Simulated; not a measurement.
**AlPO4 (P3_121): S_O, q = +1**

Aim: the structure, spin and electronic states of S_O in AlPO4 (P3_121) with charge +1. The model is a cell of 72 host atoms with 1 O taken out and 1 S put in.

Main program and level: unnamed code; plane-wave PAW DFT, PBEsol and LDA; relaxation and single points of a defect supercell at fixed charge in a uniform background.

## (1) The starting structure

The cell holds 72 atoms: 12 Al, 12 P, 47 O and 1 S. Cell: a = 9.958 Å, b = 9.958 Å, c = 11.022 Å, α = 90.0°, β = 90.0°, γ = 120.0°. It derives from AlPO4 (space group P3_121). Nearest the centre at fractional (0.293, 0.421, 0.450): S8 at 0.00 Å, P6 at 1.54 Å, Al19 at 1.75 Å, O10 at 2.48 Å, O13 at 2.50 Å, O18 at 2.53 Å, O31 at 2.81 Å, O16 at 2.85 Å. The cell carries charge +1.

Screening for the image-charge correction: ε∞ = (2.41, 2.41, 2.45), ε0 = 4.71, from a response run on this crystal (DFPT, PBEsol) at that run's own cell.

The cell's shortest repeat is 10.0 Å.

The total moment is held at 1 μB.

## (2) Relaxation, PBEsol

Each atom starts 0.05 Å or so off its site in a random direction. Forces are taken at one point at (¼, ¼, ¼). The cell holds 1 electron fewer than the neutral one, with a uniform background that keeps it neutral on the whole. The electron count is odd, so at least one spin is unpaired; this run locks the moment at 1 μB.

A first try with fixed occupations did not converge (60 cycles in all, 98 s). This run has a Fermi–Dirac width of 0.01 eV.

File qp1_M1.relax_smeared/input.yaml:

```yaml
crystal:
  lattice:
    - [9.957685, 6.0e-08, 0.0]
    - [-4.97884255, 8.62360814, 0.0]
    - [0.0, 0.0, 11.02217119]
  atoms:
    - { symbol: Al, position: [0.23358586, 0.0, 0.33333333] }
    - { symbol: Al, position: [0.0, 0.23358586, 0.66666667] }
    - { symbol: Al, position: [0.26641414, 0.26641414, 0.0] }
    - { symbol: P, position: [0.23366027, 0.0, 0.83333333] }
    - { symbol: P, position: [0.0, 0.23366027, 0.16666667] }
    - { symbol: P, position: [0.26633973, 0.26633973, 0.5] }
    - { symbol: O, position: [0.12864731, 0.20722959, 0.11620082] }
    - { symbol: S, position: [0.29277041, 0.42141772, 0.44953416] }
    - { symbol: O, position: [0.07858228, 0.37135269, 0.78286749] }
    - { symbol: O, position: [0.42141772, 0.29277041, 0.55046584] }
    - { symbol: O, position: [0.37135269, 0.07858228, 0.21713251] }
    - { symbol: O, position: [0.20722959, 0.12864731, 0.88379918] }
    - { symbol: O, position: [0.20768201, 0.14553231, 0.3975139] }
    - { symbol: O, position: [0.35446769, 0.0621497, 0.73084723] }
    - { symbol: O, position: [0.4378503, 0.29231799, 0.06418056] }
    - { symbol: O, position: [0.0621497, 0.35446769, 0.26915277] }
    - { symbol: O, position: [0.29231799, 0.4378503, 0.93581944] }
    - { symbol: O, position: [0.14553231, 0.20768201, 0.6024861] }
    - { symbol: Al, position: [0.23358586, 0.5, 0.33333333] }
    - { symbol: Al, position: [0.0, 0.73358586, 0.66666667] }
    - { symbol: Al, position: [0.26641414, 0.76641414, 0.0] }
    - { symbol: P, position: [0.23366027, 0.5, 0.83333333] }
    - { symbol: P, position: [0.0, 0.73366027, 0.16666667] }
    - { symbol: P, position: [0.26633973, 0.76633973, 0.5] }
    - { symbol: O, position: [0.12864731, 0.70722959, 0.11620082] }
    - { symbol: O, position: [0.29277041, 0.92141772, 0.44953416] }
    - { symbol: O, position: [0.07858228, 0.87135269, 0.78286749] }
    - { symbol: O, position: [0.42141772, 0.79277041, 0.55046584] }
    - { symbol: O, position: [0.37135269, 0.57858228, 0.21713251] }
    - { symbol: O, position: [0.20722959, 0.62864731, 0.88379918] }
    - { symbol: O, position: [0.20768201, 0.64553231, 0.3975139] }
    - { symbol: O, position: [0.35446769, 0.5621497, 0.73084723] }
    - { symbol: O, position: [0.4378503, 0.79231799, 0.06418056] }
    - { symbol: O, position: [0.0621497, 0.85446769, 0.26915277] }
    - { symbol: O, position: [0.29231799, 0.9378503, 0.93581944] }
    - { symbol: O, position: [0.14553231, 0.70768201, 0.6024861] }
    - { symbol: Al, position: [0.73358586, 0.0, 0.33333333] }
    - { symbol: Al, position: [0.5, 0.23358586, 0.66666667] }
    - { symbol: Al, position: [0.76641414, 0.26641414, 0.0] }
    - { symbol: P, position: [0.73366027, 0.0, 0.83333333] }
    - { symbol: P, position: [0.5, 0.23366027, 0.16666667] }
    - { symbol: P, position: [0.76633973, 0.26633973, 0.5] }
    - { symbol: O, position: [0.62864731, 0.20722959, 0.11620082] }
    - { symbol: O, position: [0.79277041, 0.42141772, 0.44953416] }
    - { symbol: O, position: [0.57858228, 0.37135269, 0.78286749] }
    - { symbol: O, position: [0.92141772, 0.29277041, 0.55046584] }
    - { symbol: O, position: [0.87135269, 0.07858228, 0.21713251] }
    - { symbol: O, position: [0.70722959, 0.12864731, 0.88379918] }
    - { symbol: O, position: [0.70768201, 0.14553231, 0.3975139] }
    - { symbol: O, position: [0.85446769, 0.0621497, 0.73084723] }
    - { symbol: O, position: [0.9378503, 0.29231799, 0.06418056] }
    - { symbol: O, position: [0.5621497, 0.35446769, 0.26915277] }
    - { symbol: O, position: [0.79231799, 0.4378503, 0.93581944] }
    - { symbol: O, position: [0.64553231, 0.20768201, 0.6024861] }
    - { symbol: Al, position: [0.73358586, 0.5, 0.33333333] }
    - { symbol: Al, position: [0.5, 0.73358586, 0.66666667] }
    - { symbol: Al, position: [0.76641414, 0.76641414, 0.0] }
    - { symbol: P, position: [0.73366027, 0.5, 0.83333333] }
    - { symbol: P, position: [0.5, 0.73366027, 0.16666667] }
    - { symbol: P, position: [0.76633973, 0.76633973, 0.5] }
    - { symbol: O, position: [0.62864731, 0.70722959, 0.11620082] }
    - { symbol: O, position: [0.79277041, 0.92141772, 0.44953416] }
    - { symbol: O, position: [0.57858228, 0.87135269, 0.78286749] }
    - { symbol: O, position: [0.92141772, 0.79277041, 0.55046584] }
    - { symbol: O, position: [0.87135269, 0.57858228, 0.21713251] }
    - { symbol: O, position: [0.70722959, 0.62864731, 0.88379918] }
    - { symbol: O, position: [0.70768201, 0.64553231, 0.3975139] }
    - { symbol: O, position: [0.85446769, 0.5621497, 0.73084723] }
    - { symbol: O, position: [0.9378503, 0.79231799, 0.06418056] }
    - { symbol: O, position: [0.5621497, 0.85446769, 0.26915277] }
    - { symbol: O, position: [0.79231799, 0.9378503, 0.93581944] }
    - { symbol: O, position: [0.64553231, 0.70768201, 0.6024861] }
  host:
    repeats: [2, 2, 1]
    atoms:
      - { symbol: Al, position: [0.46717172, 0.0, 0.33333333] }
      - { symbol: Al, position: [0.0, 0.46717172, 0.66666667] }
      # ... 16 more atoms of the perfect host
total_charge: 1
basis:
  ecutwfc: 420
  xc_grid: 2
hamiltonian:
  xc: pbesol
kpoints:
  mp_grid: { grid: [1, 1, 1], shift: [0.25, 0.25, 0.25] }
magnetization:
  spin_polarized: true
  initial_magnetization: 1
  spin_locking: { lock_magnetization: hard }
scf:
  occupations: { method: fermi_dirac, width: 0.01 }
  max_iter: 60
output:
  forces: true
  charged_corrections:
    epsilon: [2.41, 2.41, 2.45]
    static_epsilon: 4.71
    defect_position: [0.29277, 0.421418, 0.449534]
relax:
  f_tol: 0.02
  max_steps: 80
  random_displacement: { amplitude: 0.05, seed: 3028 }
checkpoint:
  write: "../qp1_M1.relax_smeared.run"
  compress: false
  write_wavefunctions: true
  write_every: 100000
```

Started as:

```sh
$ dft run input.yaml --threads 4 --pin off --max-ram 7536MiB --backend cpu --events-out ev --progress --plain --runs-dir out
```

Numbers of over 12 decimals in the logs are rounded to 6 here.

The log of the run:

```text
[... repeated set-up lines and file paths are left out, and long positions are rounded to six places ...]
Engine: dft, aarch64-unknown-linux-gnu
Pseudopotentials: kind: paw
Pseudopotential: Al, paw, valence charge 3, recommended cutoff 420 eV (normal), Al.paw
Pseudopotential: P, paw, valence charge 5, recommended cutoff 420 eV (normal), P.paw
Pseudopotential: O, paw, valence charge 6, recommended cutoff 420 eV (normal), O.paw
Pseudopotential: S, paw, valence charge 6, recommended cutoff 420 eV (normal), S.paw
Functional definition: PBEsol
  exchange = pbesol_x
  correlation = pbesol_c
Crystal: 72 atoms, lattice volume = 946.487 Å³
Basis set: ecut = 420 eV, 18493 PW (Γ), exchange–correlation on 144×144×150 points (8 copies of the dense FFT grid, shifted against one another)
Bands: 264, of which v1, the nominal top of the filled ones, is band 192 counted from 1 (191 counted from 0)
Symmetry: 1 space group operations
k-points: 1
Non-local potential: Al, projectors of the file, l = 0: 2, l = 1: 2, l = 2: 1
Non-local potential: P, projectors of the file, l = 0: 2, l = 1: 2, l = 2: 2
Non-local potential: O, projectors of the file, l = 0: 2, l = 1: 2, l = 2: 1
Non-local potential: S, projectors of the file, l = 0: 2, l = 1: 2, l = 2: 2
PAW form: soft (Blöchl's): semilocal exchange-correlation on the pseudo side does not see the compensation charge
PAW frozen core: Al, regenerated for the run's functional, and the local potential with it (the file was generated under x = pbe(κ = 0.804, μ = 0.219515), c = pbe(β = 0.066725))
PAW frozen core: P, regenerated for the run's functional, and the local potential with it (the file was generated under x = pbe(κ = 0.804, μ = 0.219515), c = pbe(β = 0.066725))
PAW frozen core: O, regenerated for the run's functional, and the local potential with it (the file was generated under x = pbe(κ = 0.804, μ = 0.219515), c = pbe(β = 0.066725))
PAW frozen core: S, regenerated for the run's functional, and the local potential with it (the file was generated under x = pbe(κ = 0.804, μ = 0.219515), c = pbe(β = 0.066725))
PAW one-centre angular grid: Al, 110 points (default); XC on 64 Gauss nodes
PAW one-centre angular grid: P, 110 points (default); XC on 64 Gauss nodes
PAW one-centre angular grid: O, 110 points (default); XC on 64 Gauss nodes
PAW one-centre angular grid: S, 110 points (default); XC on 64 Gauss nodes
Initial density: superposition of atomic densities (chi_scale 0.1, normalization cell, long waves kept (reshape's long-wave potential 0.24 eV rms))
Starting moments: Σ|m| = 1 μB on 72 of 72 sites
Initial wavefunctions: pseudopotential atomic-orbital guess
Functional: x = pbesol(κ = 0.804, μ = 0.123457), c = pbesol(β = 0.046)
SCF iter   1: F=—  HF=-42518.545217 eV  |F-HF|=—  |Δ(HF+E_count)|=         —  Δρ=6.14e-2 (↑6.14e-2 ↓6.12e-2)  dr2=1.28e2  dr2_m=2.76e-1  M=1.000 μB ∫|m|=1.028 μB  β_m=0.30  ethr=3.10e-3  ⟨swp⟩=8.0  Hψ=2594  notcnv=0  defer=70
preconditioner: auto → Resta (q_TF=auto, 2.346 Å⁻¹)  ε∞=2.8  [insulator: Δε(μ)=0.063 eV  Ē_g=17.545 eV  σ=0.010 eV  W_gap=0.92  n_scr=212 (ndim 8)  ℏωp=23.6 eV  f_vac=0.012  D(μ)=8.07/eV (n_scr^D=22)  ε∞_Penn≈2.8]
spin=Collinear: Resta preconditioning applied to the charge; magnetization (m = ρ↑ − ρ↓) channel mixes plain (no charge-response kernel on spin).
SCF iter   2: F=—  HF=-42487.507347 eV  |F-HF|=—  |Δ(HF+E_count)|=    3.10e1  Δρ=2.91e-2 (↑2.88e-2 ↓2.91e-2)  dr2=2.87e1  dr2_m=9.74e-2  M=1.000 μB ∫|m|=1.057 μB  β_m=0.41  ethr=3.10e-3  ⟨swp⟩=3.0  Hψ=1032  notcnv=0  defer=136
SCF iter   3: F=—  HF=-42480.863140 eV  |F-HF|=—  |Δ(HF+E_count)|=    6.64e0  Δρ=2.13e-2 (↑1.31e-2 ↓2.13e-2)  dr2=8.03e0  dr2_m=4.62e-1  M=1.000 μB ∫|m|=1.126 μB  β_m=0.42  ethr=3.10e-3  ⟨swp⟩=5.0  Hψ=1436  notcnv=0  defer=126
SCF iter   4: F=—  HF=-42480.255127 eV  |F-HF|=—  |Δ(HF+E_count)|=   6.08e-1  Δρ=1.27e-2 (↑8.31e-3 ↓1.27e-2)  dr2=3.28e0  dr2_m=1.78e-1  M=1.000 μB ∫|m|=1.145 μB  β_m=0.47  ethr=2.10e-3  ⟨swp⟩=3.0  Hψ=876  notcnv=0  defer=126
SCF iter   5: F=—  HF=-42480.305772 eV  |F-HF|=—  |Δ(HF+E_count)|=   5.06e-2  Δρ=1.24e-2 (↑4.51e-3 ↓1.24e-2)  dr2=2.68e0  dr2_m=2.29e-1  M=1.000 μB ∫|m|=1.140 μB  β_m=0.40  ethr=8.56e-4  ⟨swp⟩=3.5  Hψ=688  notcnv=0  defer=126
SCF iter   6: F=—  HF=-42480.131227 eV  |F-HF|=—  |Δ(HF+E_count)|=   1.75e-1  Δρ=1.20e-2 (↑1.85e-3 ↓1.20e-2)  dr2=2.42e0  dr2_m=2.65e-1  M=1.000 μB ∫|m|=1.155 μB  β_m=0.30  ethr=7.01e-4  ⟨swp⟩=2.0  Hψ=523  notcnv=0  defer=126
SCF iter   7: F=—  HF=-42480.004674 eV  |F-HF|=—  |Δ(HF+E_count)|=   1.27e-1  Δρ=4.35e-3 (↑1.19e-3 ↓4.35e-3)  dr2=2.71e-1  dr2_m=3.69e-2  M=1.000 μB ∫|m|=1.092 μB  β_m=0.30  ethr=6.32e-4  ⟨swp⟩=2.0  Hψ=513  notcnv=0  defer=126
SCF iter   8: F=—  HF=-42480.001433 eV  |F-HF|=—  |Δ(HF+E_count)|=   3.24e-3  Δρ=2.31e-3 (↑1.01e-3 ↓2.31e-3)  dr2=9.32e-2  dr2_m=1.17e-2  M=1.000 μB ∫|m|=1.088 μB  β_m=0.42  ethr=7.08e-5  ⟨swp⟩=3.0  Hψ=492  notcnv=0  defer=126
SCF iter   9: F=—  HF=-42480.031184 eV  |F-HF|=—  |Δ(HF+E_count)|=   2.98e-2  Δρ=4.53e-3 (↑6.42e-4 ↓4.53e-3)  dr2=3.43e-1  dr2_m=4.08e-2  M=1.000 μB ∫|m|=1.096 μB  β_m=0.42  ethr=2.43e-5  ⟨swp⟩=4.0  Hψ=679  notcnv=0  defer=126  recentre
SCF iter  10: F=—  HF=-42480.027663 eV  |F-HF|=—  |Δ(HF+E_count)|=   3.52e-3  Δρ=2.88e-3 (↑5.72e-4 ↓2.88e-3)  dr2=1.47e-1  dr2_m=1.78e-2  M=1.000 μB ∫|m|=1.093 μB  β_m=0.37  ethr=2.43e-5  ⟨swp⟩=3.0  Hψ=547  notcnv=0  defer=126
SCF iter  11: F=—  HF=-42480.034849 eV  |F-HF|=—  |Δ(HF+E_count)|=   7.19e-3  Δρ=2.34e-3 (↑2.39e-4 ↓2.34e-3)  dr2=7.42e-2  dr2_m=1.14e-2  M=1.000 μB ∫|m|=1.092 μB  β_m=0.36  ethr=2.43e-5  ⟨swp⟩=3.0  Hψ=432  notcnv=0  defer=126
SCF iter  12: F=—  HF=-42480.034000 eV  |F-HF|=—  |Δ(HF+E_count)|=   8.49e-4  Δρ=1.26e-3 (↑1.41e-4 ↓1.26e-3)  dr2=3.05e-2  dr2_m=3.29e-3  M=1.000 μB ∫|m|=1.091 μB  β_m=0.44  ethr=1.94e-5  ⟨swp⟩=2.5  Hψ=426  notcnv=0  defer=126
SCF iter  13: F=—  HF=-42480.034152 eV  |F-HF|=—  |Δ(HF+E_count)|=   1.52e-4  Δρ=7.02e-4 (↑8.57e-5 ↓7.02e-4)  dr2=8.16e-3  dr2_m=1.02e-3  M=1.000 μB ∫|m|=1.090 μB  β_m=0.40  ethr=7.97e-6  ⟨swp⟩=3.0  Hψ=526  notcnv=0  defer=126
SCF iter  14: F=—  HF=-42480.032955 eV  |F-HF|=—  |Δ(HF+E_count)|=   1.20e-3  Δρ=1.43e-4 (↑7.11e-5 ↓1.43e-4)  dr2=3.65e-4  dr2_m=3.45e-5  M=1.000 μB ∫|m|=1.090 μB  β_m=0.41  ethr=2.13e-6  ⟨swp⟩=2.0  Hψ=569  notcnv=0  defer=126
SCF iter  15: F=—  HF=-42480.033029 eV  |F-HF|=—  |Δ(HF+E_count)|=   7.40e-5  Δρ=1.11e-4 (↑2.95e-5 ↓1.11e-4)  dr2=1.43e-4  dr2_m=2.72e-5  M=1.000 μB ∫|m|=1.090 μB  β_m=0.48  ethr=9.52e-8  ⟨swp⟩=2.0  Hψ=715  notcnv=0  defer=126
[...]
relax step   6: F+E_penalty+E_count = -42491.61726618 eV  Δ(F+E_penalty+E_count) = -1.333e-1 eV  max|allowed force component| = 1.466e-1 eV/Å  Δτ_max = 0.1464 Å  (7 SCF iters, dr2 threshold 2.53e-5 eV, accepted)
relax step   7: F+E_penalty+E_count = -42491.62423442 eV  Δ(F+E_penalty+E_count) = -6.968e-3 eV  max|allowed force component| = 6.244e-2 eV/Å  Δτ_max = 0.0488 Å  (7 SCF iters, dr2 threshold 2.20e-6 eV, accepted)
relax step   8: F+E_penalty+E_count = -42491.62660230 eV  Δ(F+E_penalty+E_count) = -2.368e-3 eV  max|allowed force component| = 5.369e-2 eV/Å  Δτ_max = 0.0829 Å  (9 SCF iters, accepted)
relax step   9: F+E_penalty+E_count = -42491.62875086 eV  Δ(F+E_penalty+E_count) = -2.149e-3 eV  max|allowed force component| = 2.386e-2 eV/Å  Δτ_max = 0.0425 Å  (8 SCF iters, dr2 threshold 5.23e-7 eV, accepted)
SCF iter   1: F=—  HF=-42491.632241 eV  |F-HF|=—  |Δ(HF+E_count)|=         —  Δρ=6.28e-4 (↑6.13e-4 ↓6.28e-4)  dr2=7.39e-3  dr2_m=1.17e-4  M=1.000 μB ∫|m|=1.091 μB  β_m=0.30  ethr=1.79e-5  ⟨swp⟩=6.5  Hψ=1494  notcnv=0  defer=132
SCF iter   2: F=—  HF=-42491.631274 eV  |F-HF|=—  |Δ(HF+E_count)|=   9.66e-4  Δρ=4.50e-4 (↑4.40e-4 ↓4.50e-4)  dr2=3.85e-3  dr2_m=6.22e-5  M=1.000 μB ∫|m|=1.091 μB  β_m=0.65  ethr=1.93e-6  ⟨swp⟩=1.0  Hψ=608  notcnv=0  defer=132
SCF iter   3: F=—  HF=-42491.630343 eV  |F-HF|=—  |Δ(HF+E_count)|=   9.31e-4  Δρ=8.00e-5 (↑7.78e-5 ↓8.00e-5)  dr2=1.45e-4  dr2_m=5.19e-7  M=1.000 μB ∫|m|=1.091 μB  β_m=0.59  ethr=1.00e-6  ⟨swp⟩=2.0  Hψ=759  notcnv=0  defer=132
SCF iter   4: F=—  HF=-42491.630321 eV  |F-HF|=—  |Δ(HF+E_count)|=   2.25e-5  Δρ=3.04e-5 (↑3.02e-5 ↓3.04e-5)  dr2=1.67e-5  dr2_m=2.26e-7  M=1.000 μB ∫|m|=1.091 μB  β_m=0.78  ethr=3.79e-8  ⟨swp⟩=2.0  Hψ=752  notcnv=0  defer=132
SCF iter   5: F=—  HF=-42491.629119 eV  |F-HF|=—  |Δ(HF+E_count)|=   1.20e-3  Δρ=1.08e-5 (↑1.04e-5 ↓1.08e-5)  dr2=3.46e-6  dr2_m=2.13e-8  M=1.000 μB ∫|m|=1.091 μB  β_m=0.69  ethr=4.37e-9  ⟨swp⟩=2.0  Hψ=779  notcnv=0  defer=132
SCF iter   6: F=—  HF=-42491.629119 eV  |F-HF|=—  |Δ(HF+E_count)|=   4.63e-7  Δρ=4.01e-6 (↑3.82e-6 ↓4.01e-6)  dr2=4.16e-7  dr2_m=2.39e-9  M=1.000 μB ∫|m|=1.091 μB  β_m=0.76  ethr=9.03e-10  ⟨swp⟩=2.0  Hψ=764  notcnv=0  defer=132
SCF iter   7: F=—  HF=-42491.629119 eV  |F-HF|=—  |Δ(HF+E_count)|=   7.79e-8  Δρ=2.05e-6 (↑2.02e-6 ↓2.05e-6)  dr2=1.22e-7  dr2_m=3.16e-10  M=1.000 μB ∫|m|=1.091 μB  β_m=0.74  ethr=2.61e-11  ⟨swp⟩=4.0  Hψ=1493  notcnv=0
SCF iter   8: F=-42491.629119 eV  HF=-42491.629119 eV  |F-HF|=2.78e-9  |Δ(HF+E_count)|=   3.32e-8  Δρ=4.65e-7 (↑4.38e-7 ↓4.65e-7)  dr2=8.22e-9  dr2_m=5.32e-11  M=1.000 μB ∫|m|=1.091 μB  ethr=2.61e-11  ⟨swp⟩=3.5  Hψ=1301  notcnv=0
SCF 10 converged in 8 iterations: F = -42491.629119 eV  dr2 = 8.22e-9
relax step  10: F+E_penalty+E_count = -42491.62911894 eV  Δ(F+E_penalty+E_count) = -3.681e-4 eV  max|allowed force component| = 1.634e-2 eV/Å  Δτ_max = 0.0171 Å  (8 SCF iters, accepted)
NSCF: frozen V_eff on 1 k-points
the band table was solved once a step of the walk had ended and its energy, with any forces and stress, was formed, with the checks that follow a solve (2491 applications of the Hamiltonian). They found nothing against the state; [...]
SCF converged after 8 iterations
Stability checked in part: among states of this total moment the steps that led to this state did not find it unstable. No probe was made; neither looks for a lower state of another moment (fixed_total_moment; see scf.lower_state_search)
Magnetization: 1.0000 μB (192.0000 up, 191.0000 down)
Absolute magnetization: 1.0906 μB (∫|ρ↑−ρ↓|, with the PAW one-centre terms)
Spin contamination: 0.0024 ħ² per cell (⟨S²⟩ above its minimum at these occupations)
Per-site moments (μB) at R_I (Å): [(-5.811317120518281e-5, 0.715420), (-7.448878913729037e-5, 0.714524), (1.419281715036318e-5, 0.720110), [... 69 left out ...]
Free energy (F): -42491.629119 eV
Harris-Foulkes:  -42491.629119 eV  (|F-HF|=2.78e-9)
Internal energy: -42491.629119 eV  (E = F + TS)
E sigma→0 (E₀):  -42491.629119 eV
Fermi energy:    2.519494 (↑ 5.151491, ↓ 2.517628) eV
--- Per-component energies (eV) ---
  E_band       = -1809.049156
  E_kinetic    = 9687.512143
  E_local      = -24434.544217  (includes V_loc(G=0)·N_el)
  E_nonlocal   = 2790.364789
  E_hartree    = 8799.853392
  E_xc         = -4746.847813
  E_vxc        = -5585.899263  (∫ρ·V_xc dr)
  E_paw        = -19891.138752  (= ΣΔE_a)
  E_vpaw       = -1866.309918  (= ΣTr[D̂ρ^β])
  E_aug_tail   = 0.118765  (compensation charges beyond the density's cutoff)
  E_ewald      = -14699.450728
  E_core_change = 2.503302  (= ΣΔE_core)
  E_smearing   = -0.000000  (= −TS)
  E_closure    = 0.000000  (closes the sum)
  E_deformation_potential = 11.410814  (in the stress; not in F)
  Σ components = -42491.629119   (vs F -42491.629119, Δ=0.00e0)
--- Forces (eV/Å), atoms counted from 1 ---
  atom   1  Al    -0.00193330    -0.00028074     0.00666251
  atom   2  Al     0.00549644     0.00229952     0.01039435
  [... 3 atoms left out ...]
  atom   6  P     -0.00116067     0.01280769    -0.00306347
  [... 1 atom left out ...]
  atom   8  S     -0.00529211    -0.00742037     0.00364965
  [... 1 atom left out ...]
  atom  10  O      0.01280496    -0.00738094     0.01108935
  [... 2 atoms left out ...]
  atom  13  O      0.00067745    -0.00503863     0.00191867
  [... 2 atoms left out ...]
  atom  16  O     -0.00430242    -0.00435123    -0.00263334
  [... 1 atom left out ...]
  atom  18  O     -0.00292246     0.00359056     0.00036346
  atom  19  Al     0.01107418     0.00073348     0.00501599
  [... 9 atoms left out ...]
  atom  29  O      0.00205239     0.00914852    -0.00556275
  [... 1 atom left out ...]
  atom  31  O     -0.00347957    -0.00472618    -0.00684088
  atom  32  O      0.00015970     0.00595155     0.00215617
  [... 40 atoms left out ...]
  max |Σ_I F_I| component: 3.29e-5 eV/Å
--- Charged-cell corrections in eV (Makov–Payne, q = +1.000 e, ε = 4.710) ---
  F (periodic)     = -42491.629119  (uncorrected; the corrections below are reported, never added to it)
  E_corr1          = +0.440740  (monopole, q²α_M/2εL)
  F Makov-Payne    = -42491.188379  (F + E_corr1; no measured alignment; for a localised charge, not one spread in a band: unchecked)
  no potential alignment in this run, which stands beside a crystal: run the host's input off dft write-host-input, and read the two finished runs by dft place-levels (neither reads a slab, a wire or a sheet, whose cell leaves a vacuum)
--- Band table (eV) ---
  k-point 0 ↑: bands = ["-18.0713", "-17.9528", "-17.8787", "-17.8493", [... 256 left out ...] "13.4910", "13.5152", "13.5919", "13.6261"]
  k-point 0 ↓: bands = ["-18.0423", "-17.9395", "-17.8697", "-17.8432", [... 256 left out ...] "13.5003", "13.5359", "13.6016", "13.6427"]
--- Relaxed structure (10 steps of the walk, 10 accepted, 0 SCFs on fresh bases) ---
  F+E_penalty+E_count = -42491.62911894 eV   max|allowed force component| = 1.634e-2 eV/Å
  atoms:
    - { symbol: Al, position: [0.229474, -0.004017, 0.328873] }
    - { symbol: Al, position: [-0.001264, 0.235308, 0.668557] }
    [... 3 atoms left out ...]
    - { symbol: P, position: [0.268662, 0.243249, 0.507988] }
    [... 1 atom left out ...]
    - { symbol: S, position: [0.364870, 0.475719, 0.459773] }
    [... 1 atom left out ...]
    - { symbol: O, position: [0.411961, 0.243438, 0.554594] }
    [... 2 atoms left out ...]
    - { symbol: O, position: [0.198836, 0.140522, 0.396893] }
    [... 2 atoms left out ...]
    - { symbol: O, position: [0.056785, 0.346867, 0.269816] }
    [... 1 atom left out ...]
    - { symbol: O, position: [0.149400, 0.210772, 0.606285] }
    - { symbol: Al, position: [0.219817, 0.514946, 0.312986] }
    [... 9 atoms left out ...]
    - { symbol: O, position: [0.360393, 0.584313, 0.200840] }
    [... 1 atom left out ...]
    - { symbol: O, position: [0.197313, 0.648426, 0.397399] }
    - { symbol: O, position: [0.354847, 0.566674, 0.727215] }
    [... 40 atoms left out ...]
```

Run time: 4.9 min. Hardware: 4 threads of Arm Neoverse V1, shared host; peak memory 2.8 GiB.

(Part 1 of 3 ends here.)

[Logs are printed without paths, hosts, clocks, repeated set-up lines and the standing remarks that a program may print on its own settings, such as how far it seeks lower states.]

[Hosts, paths, dates, database ids (printed as entryN), source tags and the programs' standing remarks are cut or masked in the printed files.]

[A defect's name tells the site on which it was built; relaxed atoms can leave that site.]

[For some hosts the program warned that the k-mesh of the response run may be too coarse for force constants and the static dielectric constant; such warnings are not shown here.]
